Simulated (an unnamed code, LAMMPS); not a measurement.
# Glassy 29BaO-71TiO2 (mol %) (65 atoms): from LDA to hybrid functionals

Aim: see how levels and forces of glassy 29BaO-71TiO2 (mol %) (65 atoms) change from semilocal to hybrid functionals, and at what cost.

Method: Kohn-Sham DFT, PBE, PAW (set soft_2), plane waves, in the unnamed code.

This is a report of a sequence of runs, with most program output left out.

### 1. Starting point

The cell holds 65 atoms: 7 Ba, 17 Ti and 41 O. Cell: a = 9.834 Å, b = 9.834 Å, c = 9.834 Å, α = 90.0°, β = 90.0°, γ = 90.0°. 65 atoms (7 Ba, 17 Ti, 41 O) placed at random at 4.42 g/cm³, melted at 4000 K for 10 ps at fixed volume with the Morse and Coulomb pair potential with partial charges (Pedone, Malavasi, Menziani, Cormack and Segre, J. Phys. Chem. B 110, 11780 (2006)). Quenched from 4000 K to 300 K at 10 K/ps and fixed volume, held 10 ps at zero pressure, then minimised at fixed cell.

What the set-up can't give: The quench rate of 10 K/ps far exceeds what a furnace or splat quench reaches, so expect more defects and frozen-in strain than in a real sample. The network of bonds at the start is that of the classical potential that made the cell, and needn't be the one that DFT or experiment would give. The Brillouin zone is sampled at Γ only, in a cell whose shortest periodic width is 10 Å. No spin–orbit coupling is included, so levels derived from the heavy atoms are approximate.

### 2. The classical run that made the cell

A classical potential makes the cell, at a small fraction of what the same run would cost in DFT.

This step: classical MD, Morse and Coulomb pair potential with partial charges (Pedone, Malavasi, Menziani, Cormack and Segre, J. Phys. Chem. B 110, 11780 (2006)) (LAMMPS 22 Jul 2025 - Update 4).

File in.lmp:

```
# melt-quench of Ba7Ti17O41
units metal
atom_style charge
boundary p p p
region box block 0 9.7051 0 9.7051 0 9.7051
create_box 3 box
mass 1 137.3270   # Ba
mass 2 47.8670   # Ti
mass 3 15.9990   # O
create_atoms 1 random 7 493965 NULL overlap 1.5 maxtry 2000
create_atoms 2 random 17 493972 NULL overlap 1.5 maxtry 2000
create_atoms 3 random 41 493979 NULL overlap 1.5 maxtry 2000
pair_style hybrid/overlay pedone 5.5 coul/long 8.0
pair_coeff * * coul/long
pair_coeff 1 3 pedone 0.065011 1.547596 3.393410 5   # Ba-O
pair_coeff 2 3 pedone 0.024235 2.254703 2.708943 1   # Ti-O
pair_coeff 3 3 pedone 0.042395 1.379316 3.618701 22   # O-O
set type 1 charge 1.2
set type 2 charge 2.4
set type 3 charge -1.2
kspace_style pppm 1.0e-4
neigh_modify delay 0 every 1 check yes
thermo_style custom step time temp pe press density
thermo_modify norm yes
timestep 0.002
thermo 100
min_style cg
minimize 1e-4 1e-4 200 2000
reset_timestep 0
velocity all create 4000 493966 mom yes dist gaussian
fix lim all nve/limit 0.05
fix lan all langevin 4000 4000 0.2 493967 zero yes
thermo 500
run 1000 post no
# [... 10 lines left out ...]
thermo 1666
fix md all npt temp 300 300 0.2 iso 0 0 2
run 5000 post no
unfix md
thermo 100
min_style cg
minimize 0 1e-3 2000 20000
write_dump all custom glass.dump id type xs ys zs modify sort id
```

Launch:

```bash
$ lmp -in in.lmp -log none -nocite
```

### 3. Plane-wave single point

The first run fixes the reference, at a cutoff of 420 eV.

File input.yaml:

```yaml
crystal:
  lattice:
    - [9.83355, 0.0, 0.0]
    - [0.0, 9.83355, 0.0]
    - [0.0, 0.0, 9.83355]
  atoms:
    - { symbol: Ba, position: [0.96473, 0.66948, 0.57362] }
    - { symbol: Ba, position: [0.33686, 0.66266, 0.11551] }
    - { symbol: Ba, position: [0.4686, 0.21545, 0.66589] }
    - { symbol: Ba, position: [0.00648, 0.18697, 0.68254] }
    - { symbol: Ba, position: [0.1386, 0.24847, 0.3756] }
    - { symbol: Ba, position: [0.72333, 0.77646, 0.1408] }
    - { symbol: Ba, position: [0.64071, 0.16055, 0.0811] }
    - { symbol: Ti, position: [0.27889, 0.27202, 0.00229] }
[... 53 atom lines left out ...]
    - { symbol: O, position: [0.01947, 0.04643, 0.9077] }
    - { symbol: O, position: [0.24514, 0.09564, 0.56048] }
    - { symbol: O, position: [0.44015, 0.92708, 0.47188] }
    - { symbol: O, position: [0.88993, 0.23896, 0.21305] }
kpoints:
  mp_grid: { grid: [1, 1, 1] }
hamiltonian:
  xc: pbe
scf:
  occupations: { method: fixed }
output:
  forces: true
  stress: true
  populations: true
  dos:
    method: { smearing: { sigma: 0.08 } }
    de: 0.1
    projected: { site_lists: { Ba: [Ba], O: [O], Ti: [Ti] } }
  eigenvalues: true
  write_density: true
  write_potential: true
  volumetric_format: npy
```

Launch:

```bash
$ dft run input.yaml --threads 4 --pin off --max-ram 8192MiB --backend cpu --events-out ev --progress --plain --runs-dir out
```

Run time: 17 s. Hardware: 4 threads of Arm Neoverse V1, shared host; peak memory 1.3 GiB.

Read from the output:

- free energy: -107496.7506 eV
- free energy per atom: -1653.7962 eV/atom
- SCF cycles: 11
- pressure: 3.231 GPa
- r.m.s. force component: 0.6576 eV/Å
- longest force: 2.189 eV/Å
- Fermi energy: 6.998 eV
- gap (highest filled to lowest empty level): 2.585 eV
- spilling of the projection: 0.006191

The r.m.s. force component of 0.66 eV/Å and the pressure of 3.2 GPa set the scale for the differences below.

### 4. Functional HSE06

HSE06 mixes in a quarter of exact exchange at short range, which counters self-interaction, at a higher cost.

This step: Kohn-Sham DFT, HSE06, PAW (set soft_2), plane waves (unnamed code).

input.yaml, as its differences from that of step 3:

```diff
@@ -10,3 +10,3 @@
 hamiltonian:
-  xc: pbe
+  xc: hse06
 scf:
@@ -22,4 +22 @@
   eigenvalues: true
-  write_density: true
-  write_potential: true
-  volumetric_format: npy
```

Wall time 4.7 min (4 threads); peak memory 2.7 GiB; 18 min of CPU time.

The program notes that the exchange threshold is loose for the stress and the SCF threshold is loose for the stress.

Forces differ from the reference by 159 meV/Å r.m.s., 24 % of their size; the pressure by -4.6 GPa and the gap by +1.5 eV. It took 4.7 min and 27 cycles; the reference's time can't be set against it, since the two runs asked for unlike analyses.

Numbers from this run:

| Quantity | Value |
| --- | --- |
| free energy | -107515.3672 eV |
| free energy per atom | -1654.0826 eV/atom |
| SCF cycles | 27 |
| pressure | -1.353 GPa |
| r.m.s. force component | 0.6299 eV/Å |
| longest force | 2.159 eV/Å |
| Fermi energy | 6.014 eV |
| gap (highest filled to lowest empty level) | 4.117 eV |
| spilling of the projection | 0.006326 |

Length of the force by element and coordination:

| element | coordination | atoms | mean length of the force (eV/Å) | spread | least | most |
| --- | --- | --- | --- | --- | --- | --- |
| Ba | all | 7 | 0.752 | 0.517 | 0.224 | 1.78 |
| Ba | 7 | 1 | 0.822 | 0 | 0.822 | 0.822 |
| Ba | 10 | 3 | 0.862 | 0.648 | 0.344 | 1.78 |
| Ba | 11 | 2 | 0.815 | 0.376 | 0.439 | 1.19 |
| Ba | 12 | 1 | 0.224 | 0 | 0.224 | 0.224 |
| O | all | 41 | 0.838 | 0.383 | 0.0892 | 1.88 |
| O | 2 | 1 | 0.766 | 0 | 0.766 | 0.766 |
| O | 3 | 12 | 0.823 | 0.231 | 0.537 | 1.25 |
| O | 4 | 23 | 0.816 | 0.425 | 0.0892 | 1.88 |
| O | 5 | 5 | 0.994 | 0.464 | 0.365 | 1.73 |
| Ti | all | 17 | 1.38 | 0.496 | 0.764 | 2.16 |
| Ti | 4 | 4 | 1.1 | 0.382 | 0.856 | 1.76 |
| Ti | 5 | 10 | 1.31 | 0.456 | 0.764 | 2.16 |
| Ti | 6 | 3 | 2.00 | 0.0362 | 1.96 | 2.04 |

Löwdin charges by element and coordination (they lack the spilled electrons, 0.051 e an atom on average):

| element | coordination | atoms | mean charge (e) | spread | least | most |
| --- | --- | --- | --- | --- | --- | --- |
| Ba | all | 7 | 1.79 | 0.0099 | 1.78 | 1.81 |
| Ba | 7 | 1 | 1.81 | 0 | 1.81 | 1.81 |
| Ba | 10 | 3 | 1.79 | 0.0085 | 1.78 | 1.80 |
| Ba | 11 | 2 | 1.78 | 0.0042 | 1.78 | 1.79 |
| Ba | 12 | 1 | 1.79 | 0 | 1.79 | 1.79 |
| O | all | 41 | -0.822 | 0.0709 | -1.06 | -0.727 |
| O | 2 | 1 | -0.803 | 0 | -0.803 | -0.803 |
| O | 3 | 12 | -0.783 | 0.045 | -0.856 | -0.727 |
| O | 4 | 23 | -0.843 | 0.0757 | -1.06 | -0.741 |
| O | 5 | 5 | -0.823 | 0.0644 | -0.905 | -0.746 |
| Ti | all | 17 | 1.44 | 0.0331 | 1.36 | 1.48 |
| Ti | 4 | 4 | 1.39 | 0.0239 | 1.36 | 1.43 |
| Ti | 5 | 10 | 1.45 | 0.0208 | 1.42 | 1.48 |
| Ti | 6 | 3 | 1.47 | 0.0095 | 1.46 | 1.48 |

Density of states as counts of states in windows of 1 eV (from the Fermi level), total and the larger projections:

| from (eV) | to (eV) | total | O p | Ti d | Ba p |
| --- | --- | --- | --- | --- | --- |
| -14 | -13 | 0.0 | 0.0 | 0.0 | 0.0 |
| -13 | -12 | 8.0 | 0.1 | 0.0 | 7.7 |
| -12 | -11 | 25.7 | 0.8 | 0.2 | 24.3 |
| -11 | -10 | 8.3 | 0.3 | 0.1 | 7.8 |
| -10 | -6 | 0.0 | 0.0 | 0.0 | 0.0 |
| -6 | -5 | 0.6 | 0.4 | 0.1 | 0.0 |
| -5 | -4 | 46.5 | 33.2 | 10.4 | 0.2 |
| -4 | -3 | 60.2 | 46.1 | 11.1 | 0.5 |
| -3 | -2 | 48.1 | 40.2 | 5.6 | 0.3 |
| -2 | -1 | 48.2 | 42.8 | 3.4 | 0.2 |
| -1 | 0 | 41.2 | 38.2 | 1.8 | 0.2 |
| 0 | 1 | 1.3 | 1.2 | 0.0 | 0.0 |
| 1 | 3 | 0.0 | 0.0 | 0.0 | 0.0 |
| 3 | 4 | 0.1 | 0.0 | 0.1 | 0.0 |
| 4 | 5 | 30.9 | 2.5 | 26.2 | 0.0 |

The curve was stored every 0.10 eV, coarse against its broadening of 0.08 eV, so these counts are rough.

With fixed occupations the program's Fermi level is the highest filled level; weight inside the gap is the broadening of levels at its edges.

Between -26 and -14 eV lie 82 more states.

The stored curve holds about 370 of the 520 electrons; the rest, give or take the few that broadening carries across the Fermi level, lie in deeper levels below its range.

The levels nearest the highest filled one (over half full), pooled over k-points and spins:

| level less the highest filled one (eV) | occupation |
| --- | --- |
| -0.257 | 2 |
| -0.178 | 2 |
| -0.155 | 2 |
| -0.128 | 2 |
| -0.0334 | 2 |
| 0 | 2 |
| 4.12 | 0 |
| 4.17 | 0 |
| 4.26 | 0 |
| 4.32 | 0 |
| 4.39 | 0 |
| 4.42 | 0 |

### 5. Functional r2SCAN (500 eV)

The meta-GGA r2SCAN uses the kinetic energy density as well as the density and its gradient. Besides, the cutoff goes from 420 to 500 eV.

This step: Kohn-Sham DFT, r2SCAN, PAW (set soft_2), plane waves (unnamed code).

input.yaml, as its differences from that of step 4:

```diff
@@ -10,3 +10,3 @@
 hamiltonian:
-  xc: hse06
+  xc: r2scan
 scf:
```

Wall time 38 s (4 threads); peak memory 2.4 GiB.

Forces differ from the reference by 62 meV/Å r.m.s., 9.4 % of their size; the pressure by -3.1 GPa and the gap by +0.34 eV. It took 38 s and 12 cycles; the reference's time can't be set against it, since the two runs asked for unlike analyses.

### 6. Functional LDA

LDA has no gradient correction and tends to overbind.

This step: Kohn-Sham DFT, LDA, PAW (set soft_2), plane waves (unnamed code).

input.yaml, as its differences from that of step 5:

```diff
@@ -10,3 +10,3 @@
 hamiltonian:
-  xc: r2scan
+  xc: lda
 scf:
```

Run time: 15 s. Hardware: 4 threads; peak memory 1.2 GiB.

Forces differ from the reference by 162 meV/Å r.m.s., 25 % of their size; the pressure by -8.7 GPa and the gap by -0.064 eV.

### 7. Functional PBE0

PBE0 mixes in a quarter of exact exchange at all ranges.

This step: Kohn-Sham DFT, PBE0, PAW (set soft_2), plane waves (unnamed code).

input.yaml, as its differences from that of step 6:

```diff
@@ -10,3 +10,3 @@
 hamiltonian:
-  xc: lda
+  xc: pbe0
 scf:
```

Wall time 4.5 min (4 threads); peak memory 2.7 GiB.

Forces differ from the reference by 161 meV/Å r.m.s., 24 % of their size; the pressure by -4.7 GPa and the gap by +2.3 eV. It took 4.5 min and 26 cycles; the reference's time can't be set against it, since the two runs asked for unlike analyses.

### 8. Functional PBEsol

PBEsol restores the gradient expansion of exchange for slowly varying densities and usually gives shorter bonds in solids than PBE.

This step: Kohn-Sham DFT, PBEsol, PAW (set soft_2), plane waves (unnamed code).

input.yaml, as its differences from that of step 7:

```diff
@@ -10,3 +10,3 @@
 hamiltonian:
-  xc: pbe0
+  xc: pbesol
 scf:
```

The job ended after 15 s (4 threads; peak memory 1.3 GiB; 58 s of CPU time).

Forces differ from the reference by 78 meV/Å r.m.s., 12 % of their size; the pressure by -4.6 GPa and the gap by -0.018 eV.

### 9. Functional B3LYP

B3LYP mixes in a fifth of exact exchange at all ranges, with LYP correlation.

This step: Kohn-Sham DFT, B3LYP, PAW (set soft_2), plane waves (unnamed code).

input.yaml, as its differences from that of step 8:

```diff
@@ -10,3 +10,3 @@
 hamiltonian:
-  xc: pbesol
+  xc: b3lyp
 scf:
```

Wall time 4 min (4 threads); peak memory 2.8 GiB.

Forces differ from the reference by 107 meV/Å r.m.s., 16 % of their size; the pressure by -1.1 GPa and the gap by +1.8 eV. It took 4 min and 24 cycles; the reference's time can't be set against it, since the two runs asked for unlike analyses.

### 10. A changed input

A doubtful change is made on purpose, to see how the program answers.

This step: Kohn-Sham DFT, PBE, PAW (set soft_2), plane waves (unnamed code).

input.yaml, the sections that differ from step 9:

```yaml
hamiltonian:
  xc: pbe
scf:
  occupations: { method: fixed }
  max_iter: 50
output:
  forces: true
basis:
  ecutwfc: "40 Ry/bohr"
# crystal, kpoints: as in step 9
```

Run time: 0.03 s. Hardware: 4 threads; peak memory 0.022 GiB.

The run ended with an error.

The program's message: “Error: YAML parse error: error: line 82 column 12: unknown unit factor `Ry/bohr`”

The fault in the input: a cutoff in the wrong unit (basis.ecutwfc = "40 Ry/bohr"). The fix is to take out basis.ecutwfc.

### 11. All settings compared

Each row is set against the plane-wave reference (Kohn-Sham DFT, PBE, PAW (set soft_2), plane waves; r.m.s. force component 0.658 eV/Å). Times are for 4 threads of Arm Neoverse V1, shared host. The reference's time includes grids, which some other runs skip.

| run | Δ force, r.m.s. (meV/Å) | share of r.m.s. force (%) | Δ pressure (GPa) | Δ gap (eV) | cycles | time | host memory (GiB) |
| --- | --- | --- | --- | --- | --- | --- | --- |
| reference | - | - | - | - | 11 | 17 s | 1.3 |
| functional HSE06 | 159 | 24.2 | -4.58 | 1.53 | 27 | 4.7 min | 2.7 |
| functional r2SCAN (500 eV) | 61.7 | 9.38 | -3.11 | 0.345 | 12 | 38 s | 2.4 |
| functional LDA | 162 | 24.6 | -8.67 | -0.0641 | 12 | 15 s | 1.2 |
| functional PBE0 | 161 | 24.5 | -4.68 | 2.30 | 26 | 4.5 min | 2.7 |
| functional PBEsol | 77.7 | 11.8 | -4.56 | -0.0182 | 12 | 15 s | 1.3 |
| functional B3LYP | 107 | 16.3 | -1.06 | 1.80 | 24 | 4 min | 2.8 |

### 12. What the reference run shows

The comparisons rest on this run, so its electronic structure is set out here.

Length of the force by element:

| element | coordination | atoms | mean length of the force (eV/Å) | spread | least | most |
| --- | --- | --- | --- | --- | --- | --- |
| Ba | all | 7 | 0.710 | 0.491 | 0.235 | 1.68 |
| O | all | 41 | 1.02 | 0.43 | 0.315 | 2.19 |
| Ti | all | 17 | 1.22 | 0.449 | 0.572 | 1.99 |

Löwdin charges by element (they lack the spilled electrons, 0.050 e an atom on average):

| element | coordination | atoms | mean charge (e) | spread | least | most |
| --- | --- | --- | --- | --- | --- | --- |
| Ba | all | 7 | 1.78 | 0.0087 | 1.77 | 1.79 |
| O | all | 41 | -0.747 | 0.0728 | -0.999 | -0.654 |
| Ti | all | 17 | 1.26 | 0.0296 | 1.19 | 1.30 |

Density of states as counts of states in windows of 1 eV (from the Fermi level), total and the larger projections:

| from (eV) | to (eV) | total | O p | Ti d | O s | Ba p |
| --- | --- | --- | --- | --- | --- | --- |
| -18 | -17 | 10.8 | 0.0 | 0.5 | 8.4 | 0.1 |
| -17 | -16 | 39.1 | 0.1 | 2.6 | 32.7 | 0.3 |
| -16 | -15 | 30.8 | 0.1 | 1.8 | 27.1 | 0.3 |
| -15 | -14 | 1.2 | 0.0 | 0.1 | 1.1 | 0.0 |
| -14 | -13 | 0.0 | 0.0 | 0.0 | 0.0 | 0.0 |
| -13 | -12 | 2.4 | 0.0 | 0.0 | 0.0 | 2.4 |
| -12 | -11 | 17.4 | 0.4 | 0.1 | 0.3 | 16.5 |
| -11 | -10 | 22.2 | 0.7 | 0.2 | 0.4 | 20.8 |
| -10 | -5 | 0.0 | 0.0 | 0.0 | 0.0 | 0.0 |
| -5 | -4 | 22.3 | 15.3 | 5.5 | 0.1 | 0.1 |
| -4 | -3 | 66.8 | 48.5 | 14.8 | 0.3 | 0.4 |
| -3 | -2 | 59.1 | 47.7 | 8.4 | 0.4 | 0.4 |
| -2 | -1 | 49.1 | 42.8 | 4.2 | 0.3 | 0.2 |
| -1 | 0 | 46.4 | 42.5 | 2.4 | 0.2 | 0.2 |
| 0 | 1 | 2.3 | 2.2 | 0.1 | 0.0 | 0.0 |
| 1 | 2 | 0.0 | 0.0 | 0.0 | 0.0 | 0.0 |
| 2 | 3 | 13.9 | 1.1 | 12.2 | 0.1 | 0.0 |
| 3 | 4 | 43.3 | 5.8 | 33.8 | 0.7 | 0.0 |
| 4 | 5 | 50.2 | 8.5 | 32.0 | 1.5 | 0.0 |

The curve was stored every 0.100 eV, coarse against its broadening of 0.08 eV, so these counts are rough.

With fixed occupations the program's Fermi level is the highest filled level; weight inside the gap is the broadening of levels at its edges.

Between -26 and -18 eV lie 9 more states.

The stored curve holds about 379 of the 520 electrons; the rest, give or take the few that broadening carries across the Fermi level, lie in deeper levels below its range.

The levels nearest the highest filled one (over half full), pooled over k-points and spins:

| level less the highest filled one (eV) | occupation |
| --- | --- |
| -0.256 | 2 |
| -0.186 | 2 |
| -0.161 | 2 |
| -0.143 | 2 |
| -0.0531 | 2 |
| 0 | 2 |
| 2.58 | 0 |
| 2.63 | 0 |
| 2.74 | 0 |
| 2.77 | 0 |
| 2.83 | 0 |
| 2.87 | 0 |

Valence density in the bc plane at fractional x = 0.950, with atoms of Ba and Ti and O within 0.2 Å of it. It is the smooth field of the valence electrons, not physical close to the nuclei.

Values in e/Å³, 13 rows by 16 columns, each cell a mean:
```
0.6 0.7 0.4 0.4 0.4 0.2 0.1 0.1 0.1 0.1 0.0 0.0 0.1 0.2 0.1 0.2
0.7 0.6 0.2 0.1 0.2 0.1 0.4 1.1 0.5 0.1 0.0 0.1 0.5 1.0 0.4 0.2
0.1 0.2 0.3 0.3 0.1 0.1 1.3 5.5 2.4 0.2 0.0 0.1 0.3 0.5 0.2 0.1
0.0 0.4 1.1 1.2 0.6 0.1 0.4 1.5 0.7 0.1 0.2 0.1 0.1 0.1 0.1 0.0
0.0 0.4 1.1 1.2 0.6 0.1 0.0 0.1 0.1 0.6 1.1 1.0 0.4 0.1 0.0 0.0
0.0 0.1 0.3 0.3 0.1 0.0 0.0 0.0 0.1 1.0 0.9 1.1 0.7 0.1 0.0 0.1
0.4 0.1 0.1 0.1 0.1 0.0 0.0 0.1 0.1 0.4 1.0 0.9 0.3 0.1 0.4 1.2
1.7 0.1 0.1 0.1 0.1 0.1 0.4 1.3 0.6 0.1 0.1 0.1 0.0 0.1 1.8 5.7
0.5 0.1 0.0 0.1 0.1 0.2 1.4 5.6 2.4 0.2 0.1 0.1 0.1 0.1 0.6 1.3
0.3 0.1 0.2 0.8 0.8 0.2 0.4 1.3 0.8 0.3 0.2 0.4 0.3 0.1 0.2 0.4
2.9 0.4 0.4 1.1 1.0 0.2 0.1 0.2 0.7 0.5 0.2 0.4 0.3 0.1 0.6 3.7
2.5 1.6 4.5 1.8 0.2 0.1 0.0 0.2 0.6 0.4 0.1 0.1 0.1 0.1 0.4 3.0
0.3 1.9 6.2 2.5 0.2 0.1 0.1 0.2 0.4 0.2 0.1 0.0 0.0 0.0 0.1 0.2
```
Columns run along b (9.8 Å), rows up along c (9.8 Å). Atoms in or near the plane, at fractional coordinates: Ba at (0.67, 0.57), Ti at (0.15, 0.06), O at (0.47, 0.79), O at (0.47, 0.34), O at (0.98, 0.15), O at (0.96, 0.41).

[end of part 1 of 2]

[Logs are printed without paths, hosts, clocks, repeated set-up lines and the standing remarks that a program may print on its own settings, such as how far it seeks lower states.]

[Hosts, paths, dates, database ids (printed as entryN), source tags and the programs' standing remarks are cut or masked in the printed files.]
